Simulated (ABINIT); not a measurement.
# Diamond (Fd-3m, 2 atoms a cell): one start, several treatments of the self-energy, part 3 of 3

Aim: compare treatments of exchange, screening and correlation for the gap of Diamond (Fd-3m, 2 atoms a cell).

ABINIT 10.8.3.22 (patched build); PBE and many-body steps on it, plane waves. Known limits of the many-body steps: not at the basis limit; coarse k mesh.

So far. Step 10 (One-shot Hartree-Fock): Against G0W0 in ABINIT (6×6×6 mesh, 37 bands, screening to 152.4 eV, Godby-Needs plasmon pole), the gap moves by +6.629 eV. Step 12 (G0W0, contour deformation): Against G0W0 in ABINIT (6×6×6 mesh, 37 bands, screening to 152.4 eV, Godby-Needs plasmon pole), the gap moves by +0.021 eV.

## Step 13: Screening, 6×6×6 mesh, 37 bands, screening to 152.4 eV

This step: RPA screening on PBE, plane waves, norm-conserving pseudopotentials.

run.abi reads:

```
acell 3*1.0 Angstrom
rprim 
  -0.000000000000 1.783370000000 1.783370000000
  1.783370000000 -0.000000000000 1.783370000000
  1.783370000000 1.783370000000 0.000000000000
ntypat 1
znucl 6
natom 2
typat 1 1
xred 
  -0.000000000000 0.000000000000 0.000000000000
  0.250000000000 0.250000000000 0.250000000000
pp_dirpath "pseudos"
pseudos "C.upf"
ecut 37
ngkpt 6 6 6
nshiftk 1
shiftk 0 0 0
kptopt 1
chksymbreak 0
istwfk *1
occopt 1
irdwfk 1
optdriver 3
nband 37
ecuteps 5.6
inclvkb 2
awtr 1
symchi 1
gwcalctyp 1
nfreqre 0
nfreqim 16
indata_prefix "in"
outdata_prefix "out"
tmpdata_prefix "tmp"
```

Run with:

```console
> abinit run.abi > log
```

Numbers of over 12 decimals in the logs are rounded to 6 here.

The log of the run:

```text
.Version 10.8.3.22 of ABINIT. v10.8.2 released Aug 2026.

 Symmetries : space group Fd -3 m (#227); Bravais cF (face-center cubic)
[... echo of the input left out ...]
== DATASET  1 ==================================================================
-   mpi_nproc: 1, omp_nthreads: -1 (-1 if OMP is not activated)

--- !DatasetInfo
iteration_state: {dtset: 1, }
dimensions: {natom: 2, nkpt: 16, mband: 37, nsppol: 1, nspinor: 1, nspden: 1, mpw: 869, }
cutoff_energies: {ecut:  37.0, pawecutdg:  -1.0, }
[...]
No. of calculated frequencies >  15, stop printing
 For q-point:  0.000010 0.000020 0.000030
  dielectric constant =   5.7512
  dielectric constant without local fields =   6.1844

  Average fulfillment of the sum rule on Im[epsilon] for q-point    1 :     75.84  [%]
[... wings left out ...]
  q-point number  2        q = ( 0.166667, 0.000000, 0.000000) [r.l.u.]
--------------------------------------------------------------------------------
[... chi0 elements left out ...]
  [... further frequencies ...]

 No. of calculated frequencies >  15, stop printing
  Average fulfillment of the sum rule on Im[epsilon] for q-point    2 :     93.29  [%]

 [... 14 further q-points ...]
```

Wall time 27 s (1 MPI rank of Arm Neoverse V2, shared host); peak memory 0.14 GiB.

Numbers from this step:

```yaml
eps_infinity_with_local_fields_on_this_mesh_along_the_program_s_q_direction: 5.751
the_same_without_local_fields: 6.184
plasma_frequency: 31.18 eV
plane_waves_in_the_screening_matrix: 59
```

## Step 14: G0W0, analytic continuation

This step: G0W0 on PBE, plane waves, norm-conserving pseudopotentials.

Changes to run.abi since step 13:

```diff
@@ -23,11 +23,18 @@
 irdwfk 1
-optdriver 3
+optdriver 4
 nband 37
+gwcalctyp 1
+ecutsigx 37
+symsigma 1
+nkptgw 2
+kptgw 
+  0.0000000000 0.0000000000 0.0000000000
+  0.3333333333 0.3333333333 0.0000000000
+bdgw 
+  2 7
+  3 6
 ecuteps 5.6
-inclvkb 2
-awtr 1
-symchi 1
-gwcalctyp 1
-nfreqre 0
-nfreqim 16
+irdscr 1
+nomegasi 12
+omegasimax 25 eV
 indata_prefix "in"
```

Run with:

```console
> abinit run.abi > log
```

The log of the run:

```text
.Version 10.8.3.22 of ABINIT. v10.8.2 released Aug 2026.

 Symmetries : space group Fd -3 m (#227); Bravais cF (face-center cubic)
[... echo of the input left out ...]
== DATASET  1 ==================================================================
-   mpi_nproc: 1, omp_nthreads: -1 (-1 if OMP is not activated)

--- !DatasetInfo
iteration_state: {dtset: 1, }
dimensions: {natom: 2, nkpt: 16, mband: 37, nsppol: 1, nspinor: 1, nspden: 1, mpw: 869, }
cutoff_energies: {ecut:  37.0, pawecutdg:  -1.0, }
[...]
Band     E0 <VxcDFT>   SigX SigC(E0)      Z dSigC/dE  Sig(E)    E-E0       E
[...]
6   5.713 -13.231  -7.036  -5.297   0.830  -0.205 -12.489   0.742   6.455
        6   0.000   0.000   0.000  -0.003  -0.002  -0.003  -0.004  -0.004  -0.004

== END DATASET(S) ==============================================================
================================================================================

 -outvars: echo values of variables after computation  --------
           etotal      0.0000000000E+00
            nband          37
             nkpt          16
          spgroup         227
 [... the other variables as echoed above ...]

 Calculation completed.
```

The job ended after 3.4 s (1 MPI rank; peak memory 0.16 GiB).

This step gave:

```
G0W0 gap on the points computed              : 5.476 eV
starting gap on the mesh                     : 4.207 eV
k of the valence top                         : 0, 0, 0
k of the conduction bottom                   : 0.3333, 0.3333, 0
least direct G0W0 gap on the computed points : 7.372 eV
```

Against G0W0 in ABINIT (6×6×6 mesh, 37 bands, screening to 152.4 eV, Godby-Needs plasmon pole), the gap moves by +0.010 eV.

## Step 15: The runs together

Times are wall times on 1 MPI rank of Arm Neoverse V2, shared host, good to a factor of about two. A run's time includes the screening step that it read.

```tsv
run	mesh	bands	screening cutoff (eV)	DFT gap (eV)	gap on the mesh (eV)	direct (eV)	ε∞ used	time
G0W0, Godby-Needs plasmon pole	6×6×6	37	152.4	4.207	5.466	7.367	5.75	19 s
G0W0, Hybertsen-Louie plasmon pole	6×6×6	37	152.4	4.207	5.510	7.451	5.75	19 s
G0W0, von der Linden-Horsch plasmon pole	6×6×6	37	152.4	4.207	5.495	7.445	5.75	18 s
G0W0, Engel-Farid plasmon pole	6×6×6	37	152.4	4.207	5.537	7.457	5.75	18 s
one-shot SEX	6×6×6	37	152.4	4.207	4.947	7.507	5.75	17 s
one-shot COHSEX	6×6×6	37	152.4	4.207	6.329	8.047	5.75	17 s
one-shot Hartree-Fock	6×6×6	-	-	4.207	12.095	14.190	-	1.4 s
G0W0, contour deformation	6×6×6	37	152.4	4.207	5.487	7.378	5.77	23 s
G0W0, analytic continuation	6×6×6	37	152.4	4.207	5.476	7.372	5.75	30 s
```

## Step 16: Outcome

```
G0W0, Godby-Needs plasmon pole           : 5.466 eV
G0W0, Hybertsen-Louie plasmon pole       : 5.510 eV
G0W0, von der Linden-Horsch plasmon pole : 5.495 eV
G0W0, Engel-Farid plasmon pole           : 5.537 eV
one-shot SEX                             : 4.947 eV
one-shot COHSEX                          : 6.329 eV
one-shot Hartree-Fock                    : 12.095 eV
G0W0, contour deformation                : 5.487 eV
G0W0, analytic continuation              : 5.476 eV
known limits                             : not at the basis limit; coarse k mesh
```

G0W0, Hybertsen-Louie plasmon pole: +0.044 eV against G0W0, Godby-Needs plasmon pole. G0W0, von der Linden-Horsch plasmon pole: +0.029 eV against G0W0, Godby-Needs plasmon pole. G0W0, Engel-Farid plasmon pole: +0.071 eV against G0W0, Godby-Needs plasmon pole. One-shot SEX: −0.519 eV against G0W0, Godby-Needs plasmon pole. One-shot COHSEX: +0.863 eV against G0W0, Godby-Needs plasmon pole. One-shot Hartree-Fock: +6.629 eV against G0W0, Godby-Needs plasmon pole. G0W0, contour deformation: +0.021 eV against G0W0, Godby-Needs plasmon pole. G0W0, analytic continuation: +0.010 eV against G0W0, Godby-Needs plasmon pole. Bare exchange alone opens the gap to 12.10 eV; against G0W0, correlation takes back 6.63 eV. Static COHSEX lies above G0W0: it lacks the factor Z and overstates the Coulomb hole of the filled states. Against experiment, by G0W0, Godby-Needs plasmon pole: the gap of 5.47 eV lies −0.004 eV from the measured 5.47 eV (kind not stated, quoted 2024); the gap of 5.47 eV lies −0.03 eV from the measured 5.5 eV (kind not stated, quoted 2019). These are gaps on the mesh, at modest bands and cutoff. The calculation has static nuclei and no excitons; a measured gap holds zero-point and thermal motion, which mostly lowers it. Bands and cutoff are finite, so the gap is not at the basis limit. The miss can reach some tenths of an eV and take either sign; the mesh is an error of its own. In the G0W0 runs levels were corrected at 2 k points alone, so a gap called «on the mesh» is the least over those, and an edge elsewhere would be missed. The 6×6×6 mesh is coarse for this cell, which bears on the long-range parts of exchange and screening.

[Paths, hosts, dates, memory and timing lines, banners, echoed tables and standing remarks are left out of the program output.]

[Logs are printed without paths, hosts, clocks, repeated set-up lines and the standing remarks that a program may print on its own settings, such as how far it seeks lower states.]

[Runs of the session that timed out or met a known fault of the program may be left out.]

[Hosts, paths, dates, database ids (printed as entryN), source tags and the programs' standing remarks are cut or masked in the printed files.]

[G0W0 gaps are taken among the corrected bands and points alone; a level outside them can change the order at an edge.]

[Where the unnamed code stands beside ABINIT at settings called matched, ABINIT's density can come from a denser mesh and the files from another edition; pairs whose starting gaps differed by over 0.03 eV were left out, so agreement reads better than it is.]
